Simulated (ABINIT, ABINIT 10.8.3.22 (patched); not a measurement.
# How slowly RPA converges: InP (F-43m)

How does the RPA correlation energy of InP (F-43m) approach its basis limit?

Calculated with ABINIT 10.8.3.22 (patched build); PBE and many-body steps on it, plane waves.

The database entry behind the starting cell differs from later determinations by our own check (0.1 to 0.3 % short, probably kX units), so it need not match the best structure at ambient conditions.

### 1. Set-up

It takes space group F-43m (No. 216, cubic). The conventional cell has a = 5.861 Å, b = 5.861 Å, c = 5.861 Å, α = 90.00°, β = 90.00°, γ = 90.00°. In has 4 P at 2.54 Å nearest. P has 4 In at 2.54 Å nearest. Farther neighbours are not listed.

The cell and positions come from the Crystallography Open Database and are kept as given unless a step says otherwise.

### 2. Empty states on the mesh, 4×4×4 mesh, 173 bands

This step: ABINIT 10.8.3.22 (patched build); DFT, PBE, plane waves, norm-conserving pseudopotentials.

The sums over transitions need many empty states on a uniform mesh; this step solves for them.

File run.abi:

```
acell 3*1.0 Angstrom
rprim 
  -0.000000000000 2.930500000000 2.930500000000
  2.930500000000 -0.000000000000 2.930500000000
  2.930500000000 2.930500000000 -0.000000000000
ntypat 2
znucl 49 15
natom 2
typat 1 2
xred 
  0.000000000000 0.000000000000 0.000000000000
  0.250000000000 0.250000000000 0.250000000000
pp_dirpath "pseudos"
pseudos "In.upf, P.upf"
ecut 31
ngkpt 4 4 4
nshiftk 1
shiftk 0 0 0
kptopt 1
chksymbreak 0
iscf -2
irdden 1
istwfk *1
nband 173
nbdbuf 14
tolwfr 1e-09
nstep 60
prtvol 0
indata_prefix "in"
outdata_prefix "out"
tmpdata_prefix "tmp"
```

On the command line:

```sh
abinit run.abi > log
```

Numbers of over 12 decimals in the logs are rounded to 6 here.

The log of the run:

```text
.Version 10.8.3.22 of ABINIT. v10.8.2 released Aug 2026.

 Symmetries : space group F-4 3 m (#216); Bravais cF (face-center cubic)
[... echo of the input left out ...]
== DATASET  1 ==================================================================
-   mpi_nproc: 1, omp_nthreads: -1 (-1 if OMP is not activated)

--- !DatasetInfo
iteration_state: {dtset: 1, }
dimensions: {natom: 2, nkpt: 8, mband: 173, nsppol: 1, nspinor: 1, nspden: 1, mpw: 2826, }
cutoff_energies: {ecut:  31.0, pawecutdg:  -1.0, }
electrons: {nelect:   1.80000000E+01, charge:   0.00000000E+00, occopt:   1.00000000E+00, tsmear:   1.00000000E-02, }

 Real(R)+Recip(G) space primitive vectors, cartesian coordinates (Bohr,Bohr^-1):
 R(1)=  0.0000000  5.5378424  5.5378424  G(1)= -0.0902879  0.0902879  0.0902879
 R(2)=  5.5378424  0.0000000  5.5378424  G(2)=  0.0902879 -0.0902879  0.0902879
 R(3)=  5.5378424  5.5378424  0.0000000  G(3)=  0.0902879  0.0902879 -0.0902879
 Unit cell volume ucvol=  3.3966576E+02 bohr^3
 Angles (23,13,12)=  6.00000000E+01  6.00000000E+01  6.00000000E+01 degrees

 getcut: wavevector=  0.0000  0.0000  0.0000  ngfft=  40  40  40
         ecut(hartree)=     31.000   => boxcut(ratio)=   2.03779

--- Pseudopotential description ------------------------------------------------
- In Generated using ONCVPSP code by D. R. Hamann
- 49.00000  13.00000  171031                  znucl, zion, pspdat
12 -101130 2 -1 1964                          pspcod,pspxc,lmax,lloc,mmax
     nproj     2     2     2
  pspatm : epsatm=   25.32675051
         --- l  ekb(1:nproj) -->
             0   12.954319    1.927713
             1    5.974470    1.008552
             2   -4.045051   -1.239133
 pspatm: atomic psp has been read  and splines computed

- P Generated using ONCVPSP code by D. R. Hamann
- 15.00000   5.00000  171031                  znucl, zion, pspdat
12 -101130 2 -1 1298                          pspcod,pspxc,lmax,lloc,mmax
     nproj     2     2     2
  pspatm : epsatm=    8.05910421
         --- l  ekb(1:nproj) -->
[...]
pspatm: atomic psp has been read  and splines computed

--------------------------------------------------------------------------------

================================================================================
 prteigrs : about to open file out_EIG
 Non-SCF case, kpt    1 (  0.00000  0.00000  0.00000), residuals and eigenvalues=
  1.01E-10  1.22E-10  1.28E-10  1.45E-10  6.60E-10  3.29E-10  1.38E-10  6.11E-10
  9.12E-10  4.58E-10  1.87E-10  3.68E-10  4.46E-10  4.32E-10  1.26E-10  7.55E-10
  1.69E-10  2.60E-10  6.55E-10  2.52E-10  8.78E-11  1.47E-10  7.19E-10  1.17E-10
[...]
1.45E-09  1.18E-08  3.52E-06  5.02E-08  1.02E-04
 -3.5918E-01 -3.5918E-01 -3.5918E-01 -3.5371E-01 -3.5371E-01 -2.5890E-01
  1.6440E-01  1.6440E-01  1.6440E-01  1.9047E-01  3.1464E-01  3.1464E-01
  3.1464E-01  4.7994E-01  5.1030E-01  5.1030E-01  5.7734E-01  5.7734E-01
[...]
4.1480E+00  4.1480E+00  4.1480E+00  4.1575E+00  4.1575E+00  4.1575E+00
  4.1907E+00  4.1907E+00  4.1907E+00  4.2588E+00  4.2588E+00  4.2588E+00
  4.2846E+00  4.2846E+00  4.2846E+00  4.3198E+00  4.3198E+00
 prteigrs : prtvol=0 or 1, do not print more k-points.

--- !ResultsGS
iteration_state: {dtset: 1, }
comment   : Summary of ground state results
lattice_vectors:
- [ -0.0000000,   5.5378424,   5.5378424, ]
- [  5.5378424,  -0.0000000,   5.5378424, ]
- [  5.5378424,   5.5378424,  -0.0000000, ]
lattice_lengths: [   7.83169,    7.83169,    7.83169, ]
lattice_angles: [ 60.000,  60.000,  60.000, ] # degrees, (23, 13, 12)
lattice_volume:   3.3966576E+02
convergence: {deltae:  0.000E+00, res2:  0.000E+00, residm:  9.963E-10, diffor:  0.000E+00, }
etotal    :  -7.33929214E+01
entropy   :   0.00000000E+00
fermie    :   1.64403255E-01
cartesian_stress_tensor: null
pressure_GPa: null
xred      :
- [  0.0000E+00,   0.0000E+00,   0.0000E+00, In]
- [  2.5000E-01,   2.5000E-01,   2.5000E-01,  P]
cartesian_forces: null
force_length_stats: {min: null, max: null, mean: null, }

 Integrated electronic density in atomic spheres:
 ------------------------------------------------
 Atom  Sphere_radius  Integrated_density
[...]
================================================================================

 ----iterations are completed or convergence reached----

 Mean square residual over all n,k,spin=   43.544E-11; max=  99.627E-11
 reduced coordinates (array xred) for    2 atoms
       0.000000000000      0.000000000000      0.000000000000
       0.250000000000      0.250000000000      0.250000000000

 cartesian coordinates (angstrom) at end:
    1      0.000000     0.000000     0.000000
    2      1.465250     1.465250     1.465250
 length scales=  1.889726125908  1.889726125908  1.889726125908 bohr
              =  1.000000000000  1.000000000000  1.000000000000 angstroms
 prteigrs : about to open file out_EIG
 Eigenvalues (hartree) for nkpt=   8  k points:
 kpt#   1, nband=173, wtk=  0.01563, kpt=  0.0000  0.0000  0.0000 (reduced coord)
[...]
4.11992    4.11992    4.11992    4.14379    4.14796    4.14796    4.14796    4.15753
   4.15753    4.15753    4.19069    4.19069    4.19069    4.25881    4.25881    4.25881
   4.28460    4.28460    4.28460    4.31978    4.31984
 prteigrs : prtvol=0 or 1, do not print more k-points.

== END DATASET(S) ==============================================================
================================================================================

 -outvars: echo values of variables after computation  --------
            nband         173
             nkpt           8
          spgroup         216
 [... the other variables as echoed above ...]

 Calculation completed.
```

Run time: 4.6 min. Hardware: 1 MPI rank of Arm Neoverse N1, shared host; peak memory 0.13 GiB.

This step gave:

| Quantity | Value |
| --- | --- |
| gap | 0.7094 eV |
| k of the valence top | 0, 0, 0 |
| k of the conduction bottom | 0, 0, 0 |
| least direct gap | 0.7094 eV |
| k points computed | 8 |
| lowest point of the top converged band, above the valence top | 108.3982 eV |

On this mesh the gap is 0.709 eV.

The density comes from a self-consistent run that is not shown.

### 3. RPA energy: 4×4×4 mesh, 33 bands, screening to 43.5 eV

The RPA dielectric matrix is built and inverted for each q.

This step: RPA screening on PBE, plane waves, norm-conserving pseudopotentials.

run.abi: that of step 2 with these lines changed.

```diff
@@ -20,10 +20,15 @@
 chksymbreak 0
-iscf -2
-irdden 1
 istwfk *1
-nband 173
-nbdbuf 14
-tolwfr 1e-09
-nstep 60
-prtvol 0
+occopt 1
+irdwfk 1
+optdriver 3
+nband 33
+ecuteps 1.6
+inclvkb 2
+awtr 1
+symchi 1
+gwcalctyp 1
+nfreqre 0
+nfreqim 8
+gwrpacorr 1
 indata_prefix "in"
```

On the command line:

```sh
abinit run.abi > log
```

The log of the run:

```text
.Version 10.8.3.22 of ABINIT. v10.8.2 released Aug 2026.

 Symmetries : space group F-4 3 m (#216); Bravais cF (face-center cubic)
[... echo of the input left out ...]
== DATASET  1 ==================================================================
-   mpi_nproc: 1, omp_nthreads: -1 (-1 if OMP is not activated)

--- !DatasetInfo
iteration_state: {dtset: 1, }
dimensions: {natom: 2, nkpt: 8, mband: 33, nsppol: 1, nspinor: 1, nspden: 1, mpw: 2826, }
cutoff_energies: {ecut:  31.0, pawecutdg:  -1.0, }
electrons: {nelect:   1.80000000E+01, charge:   0.00000000E+00, occopt:   1.00000000E+00, tsmear:   1.00000000E-02, }

 SCREENING: Calculation of the susceptibility and dielectric matrices

 Based on a program developped by R.W. Godby, V. Olevano, G. Onida, and L. Reining.
 Incorporated in ABINIT by V. Olevano, G.-M. Rignanese, and M. Torrent.
.Using double precision arithmetic ; gwpc =  8

[... cell and pseudopotentials left out ...]
--------------------------------------------------------------------------------

 ==== K-mesh for the wavefunctions ====
 Number of points in the irreducible wedge :     8
[... list of points left out ...]
 Together with 24 symmetry operations and time-reversal symmetry
 yields    64 points in the full Brillouin Zone.

 ==== Q-mesh for the screening function ====
 Number of points in the irreducible wedge :     8
[... list of points left out ...]
 Together with 24 symmetry operations and time-reversal symmetry
 yields    64 points in the full Brillouin Zone.

 setmesh: FFT mesh size selected  =    24x   24x   24
          total number of points  =        13824

 vcoul_init : cutoff-mode = AUXILIARY_FUNCTION
 q-points for optical limit:   1
     1)      0.000010    0.000020    0.000030

- screening: taking advantage of time-reversal symmetry
- Maximum band index for partially occupied states nbvw = 9
- Remaining bands to be divided among processors   nbcw = 24
- Number of bands treated by each node ~24

 Number of electrons calculated from density =   18.0000; Expected =   18.0000
 average of density, n =  0.052993
 r_s =    1.6516
 omega_plasma =   22.2058 [eV]

 calculating chi0 at frequencies [eV] :
  1    0.000000E+00    0.000000E+00
  2    0.000000E+00    1.343289E+03
  3    0.000000E+00    2.404413E+02
[...]
8    0.000000E+00    3.079585E+00
  9    0.000000E+00    5.512287E-01

--------------------------------------------------------------------------------
  q-point number  1        q = ( 0.000000, 0.000000, 0.000000) [r.l.u.]
--------------------------------------------------------------------------------
[... chi0 elements left out ...]
  [... further frequencies ...]

 For q-point:  0.000010 0.000020 0.000030
  dielectric constant =  44.2354
  dielectric constant without local fields =  45.4986

  Average fulfillment of the sum rule on Im[epsilon] for q-point    1 :     40.88  [%]
[... wings left out ...]
  q-point number  2        q = ( 0.250000, 0.000000, 0.000000) [r.l.u.]
--------------------------------------------------------------------------------
[... chi0 elements left out ...]
  [... further frequencies ...]

  Average fulfillment of the sum rule on Im[epsilon] for q-point    2 :     59.41  [%]

 [... 6 further q-points ...]
```

Elapsed: 18 s, on 1 MPI rank; peak memory 0.15 GiB.

Numbers from this step:

```yaml
eps_infinity_with_local_fields_on_this_mesh_along_the_program_s_q_direction: 44.24
the_same_without_local_fields: 45.50
plasma_frequency: 22.21 eV
plane_waves_in_the_screening_matrix: 27
rpa_correlation_energy: -8.428 eV
```

Local fields lower ε∞ by 3 %. On a Γ-centred mesh this coarse the value itself is usually too large, while a short band sum pulls it down.

### 4. RPA energy: 4×4×4 mesh, 62 bands, screening to 70.7 eV

run.abi: that of step 3 with these lines changed.

```diff
@@ -24,4 +24,4 @@
 optdriver 3
-nband 33
-ecuteps 1.6
+nband 62
+ecuteps 2.6
 inclvkb 2
```

On the command line:

```sh
abinit run.abi > log
```

The log of the run:

```text
.Version 10.8.3.22 of ABINIT. v10.8.2 released Aug 2026.

 Symmetries : space group F-4 3 m (#216); Bravais cF (face-center cubic)
[... echo of the input left out ...]
== DATASET  1 ==================================================================
-   mpi_nproc: 1, omp_nthreads: -1 (-1 if OMP is not activated)

--- !DatasetInfo
iteration_state: {dtset: 1, }
dimensions: {natom: 2, nkpt: 8, mband: 62, nsppol: 1, nspinor: 1, nspden: 1, mpw: 2826, }
cutoff_energies: {ecut:  31.0, pawecutdg:  -1.0, }
electrons: {nelect:   1.80000000E+01, charge:   0.00000000E+00, occopt:   1.00000000E+00, tsmear:   1.00000000E-02, }

 SCREENING: Calculation of the susceptibility and dielectric matrices

 Based on a program developped by R.W. Godby, V. Olevano, G. Onida, and L. Reining.
 Incorporated in ABINIT by V. Olevano, G.-M. Rignanese, and M. Torrent.
.Using double precision arithmetic ; gwpc =  8

[... cell and pseudopotentials left out ...]
--------------------------------------------------------------------------------

 ==== K-mesh for the wavefunctions ====
 Number of points in the irreducible wedge :     8
[...]
- Number of bands treated by each node ~53

 Number of electrons calculated from density =   18.0000; Expected =   18.0000
 average of density, n =  0.052993
 r_s =    1.6516
 omega_plasma =   22.2058 [eV]

 calculating chi0 at frequencies [eV] :
  1    0.000000E+00    0.000000E+00
  2    0.000000E+00    1.343289E+03
  3    0.000000E+00    2.404413E+02
[...]
8    0.000000E+00    3.079585E+00
  9    0.000000E+00    5.512287E-01

--------------------------------------------------------------------------------
  q-point number  1        q = ( 0.000000, 0.000000, 0.000000) [r.l.u.]
--------------------------------------------------------------------------------
[... chi0 elements left out ...]
  [... further frequencies ...]

 For q-point:  0.000010 0.000020 0.000030
  dielectric constant =  43.3584
  dielectric constant without local fields =  45.5551

  Average fulfillment of the sum rule on Im[epsilon] for q-point    1 :     64.28  [%]
[... wings left out ...]
  q-point number  2        q = ( 0.250000, 0.000000, 0.000000) [r.l.u.]
--------------------------------------------------------------------------------
[... chi0 elements left out ...]
  [... further frequencies ...]

  Average fulfillment of the sum rule on Im[epsilon] for q-point    2 :     86.60  [%]

 [... 6 further q-points ...]
```

It took 50 s on 1 MPI rank; peak memory 0.2 GiB.

Numbers from this step:

* ε∞ with local fields, on this mesh, along the program's q direction: 43.36
* the same without local fields: 45.56
* plasma frequency: 22.21 eV
* plane waves in the screening matrix: 65
* RPA correlation energy: -13.63 eV

### 5. RPA energy: 4×4×4 mesh, 106 bands, screening to 108.8 eV

run.abi: that of step 4 with these lines changed.

```diff
@@ -24,4 +24,4 @@
 optdriver 3
-nband 62
-ecuteps 2.6
+nband 106
+ecuteps 4
 inclvkb 2
```

On the command line:

```sh
abinit run.abi > log
```

The log of the run:

```text
.Version 10.8.3.22 of ABINIT. v10.8.2 released Aug 2026.

 Symmetries : space group F-4 3 m (#216); Bravais cF (face-center cubic)
[... echo of the input left out ...]
== DATASET  1 ==================================================================
-   mpi_nproc: 1, omp_nthreads: -1 (-1 if OMP is not activated)

--- !DatasetInfo
iteration_state: {dtset: 1, }
dimensions: {natom: 2, nkpt: 8, mband: 106, nsppol: 1, nspinor: 1, nspden: 1, mpw: 2826, }
cutoff_energies: {ecut:  31.0, pawecutdg:  -1.0, }
[...]
[... chi0 elements left out ...]
  [... further frequencies ...]

 For q-point:  0.000010 0.000020 0.000030
  dielectric constant =  43.1702
  dielectric constant without local fields =  45.5768

  Average fulfillment of the sum rule on Im[epsilon] for q-point    1 :     87.79  [%]
[... wings left out ...]
  q-point number  2        q = ( 0.250000, 0.000000, 0.000000) [r.l.u.]
--------------------------------------------------------------------------------
[... chi0 elements left out ...]
  [... further frequencies ...]

  Average fulfillment of the sum rule on Im[epsilon] for q-point    2 :    111.71  [%]

 [... 6 further q-points ...]
```

Wall time 2.5 min (1 MPI rank); peak memory 0.36 GiB.

This step gave:

```yaml
eps_infinity_with_local_fields_on_this_mesh_along_the_program_s_q_direction: 43.17
the_same_without_local_fields: 45.58
plasma_frequency: 22.21 eV
plane_waves_in_the_screening_matrix: 137
rpa_correlation_energy: -18.38 eV
```

### 6. RPA energy: 4×4×4 mesh, 159 bands, screening to 144.2 eV

run.abi: that of step 5 with these lines changed.

```diff
@@ -24,4 +24,4 @@
 optdriver 3
-nband 106
-ecuteps 4
+nband 159
+ecuteps 5.3
 inclvkb 2
```

On the command line:

```sh
abinit run.abi > log
```

The log of the run:

```text
.Version 10.8.3.22 of ABINIT. v10.8.2 released Aug 2026.

 Symmetries : space group F-4 3 m (#216); Bravais cF (face-center cubic)
[... echo of the input left out ...]
== DATASET  1 ==================================================================
-   mpi_nproc: 1, omp_nthreads: -1 (-1 if OMP is not activated)

--- !DatasetInfo
iteration_state: {dtset: 1, }
dimensions: {natom: 2, nkpt: 8, mband: 159, nsppol: 1, nspinor: 1, nspden: 1, mpw: 2826, }
cutoff_energies: {ecut:  31.0, pawecutdg:  -1.0, }
[...]
[... chi0 elements left out ...]
  [... further frequencies ...]

 For q-point:  0.000010 0.000020 0.000030
  dielectric constant =  43.1676
  dielectric constant without local fields =  45.5849

  Average fulfillment of the sum rule on Im[epsilon] for q-point    1 :    108.09  [%]
[... wings left out ...]
  q-point number  2        q = ( 0.250000, 0.000000, 0.000000) [r.l.u.]
--------------------------------------------------------------------------------
[... chi0 elements left out ...]
  [... further frequencies ...]

  Average fulfillment of the sum rule on Im[epsilon] for q-point    2 :    131.32  [%]

 [... 6 further q-points ...]
```

The job ended after 5 min (1 MPI rank; peak memory 0.5 GiB).

This step gave:

```yaml
eps_infinity_with_local_fields_on_this_mesh_along_the_program_s_q_direction: 43.17
the_same_without_local_fields: 45.58
plasma_frequency: 22.21 eV
plane_waves_in_the_screening_matrix: 181
rpa_correlation_energy: -22.00 eV
```

### 7. RPA energy: 4×4×4 mesh, 62 bands, screening to 136.1 eV, 2 frequencies

run.abi: that of step 6 with these lines changed.

```diff
@@ -24,4 +24,4 @@
 optdriver 3
-nband 159
-ecuteps 5.3
+nband 62
+ecuteps 5
 inclvkb 2
@@ -31,3 +31,3 @@
 nfreqre 0
-nfreqim 8
+nfreqim 2
 gwrpacorr 1
```

On the command line:

```sh
abinit run.abi > log
```

The log of the run:

```text
.Version 10.8.3.22 of ABINIT. v10.8.2 released Aug 2026.

 Symmetries : space group F-4 3 m (#216); Bravais cF (face-center cubic)
[... echo of the input left out ...]
== DATASET  1 ==================================================================
-   mpi_nproc: 1, omp_nthreads: -1 (-1 if OMP is not activated)

--- !DatasetInfo
iteration_state: {dtset: 1, }
dimensions: {natom: 2, nkpt: 8, mband: 62, nsppol: 1, nspinor: 1, nspden: 1, mpw: 2826, }
cutoff_energies: {ecut:  31.0, pawecutdg:  -1.0, }
[...]
[... chi0 elements left out ...]
  [... further frequencies ...]

 For q-point:  0.000010 0.000020 0.000030
  dielectric constant =  43.0907
  dielectric constant without local fields =  45.5551

  Average fulfillment of the sum rule on Im[epsilon] for q-point    1 :     62.14  [%]
[... wings left out ...]
  q-point number  2        q = ( 0.250000, 0.000000, 0.000000) [r.l.u.]
--------------------------------------------------------------------------------
[... chi0 elements left out ...]
  [... further frequencies ...]

  Average fulfillment of the sum rule on Im[epsilon] for q-point    2 :     85.56  [%]

 [... 6 further q-points ...]
```

Run time: 66 s. Hardware: 1 MPI rank; peak memory 0.24 GiB.

Numbers from this step:

| Property | Result |
| --- | --- |
| ε∞ with local fields, on this mesh, along the program's q direction | 43.09 |
| the same without local fields | 45.56 |
| plasma frequency | 22.21 eV |
| plane waves in the screening matrix | 169 |
| RPA correlation energy | -14.73 eV |

### 8. The rungs together

Times are wall times on 1 MPI rank of Arm Neoverse N1, shared host, good to a factor of about two.

| bands | cutoff (eV) | plane waves | frequencies | E_c (eV/atom) | time |
| --- | --- | --- | --- | --- | --- |
| 33 | 43.5 | 27 | 8 | -4.214 | 18 s |
| 62 | 70.7 | 65 | 8 | -6.817 | 50 s |
| 106 | 108.8 | 137 | 8 | -9.188 | 2.5 min |
| 159 | 144.2 | 181 | 8 | -11.002 | 5 min |
| 62 | 136.1 | 169 | 2 | -7.367 | 66 s |

### 9. Results

- 4×4×4 mesh, 33 bands, screening to 43.5 eV: -4.214 eV/atom
- 4×4×4 mesh, 62 bands, screening to 70.7 eV: -6.817 eV/atom
- 4×4×4 mesh, 106 bands, screening to 108.8 eV: -9.188 eV/atom
- 4×4×4 mesh, 159 bands, screening to 144.2 eV: -11.002 eV/atom
- limit by the two highest rungs: -14.45 eV/atom

In words: Rows off the diagonal of bands and cutoff are checks and stay out of the ladder. The energy is still falling: −1.814 eV/atom over the last rung. A line in cutoff^(−3/2) puts the limit near -14.45 eV/atom, 31 % beyond the top rung; the pair below gives -11.80, so the estimate is rough. The value holds the valence electrons of these pseudopotentials alone, on one mesh; differences between structures converge far faster than the total.

[Paths, hosts, dates, memory and timing lines, banners, echoed tables and standing remarks are left out of the program output.]

[Logs are printed without paths, hosts, clocks, repeated set-up lines and the standing remarks that a program may print on its own settings, such as how far it seeks lower states.]

[Runs of the session that timed out or met a known fault of the program may be left out.]

[Hosts, paths, dates, database ids (printed as entryN), source tags and the programs' standing remarks are cut or masked in the printed files.]

[G0W0 gaps are taken among the corrected bands and points alone; a level outside them can change the order at an edge.]

[Where the unnamed code stands beside ABINIT at settings called matched, ABINIT's density can come from a denser mesh and the files from another edition; pairs whose starting gaps differed by over 0.03 eV were left out, so agreement reads better than it is.]
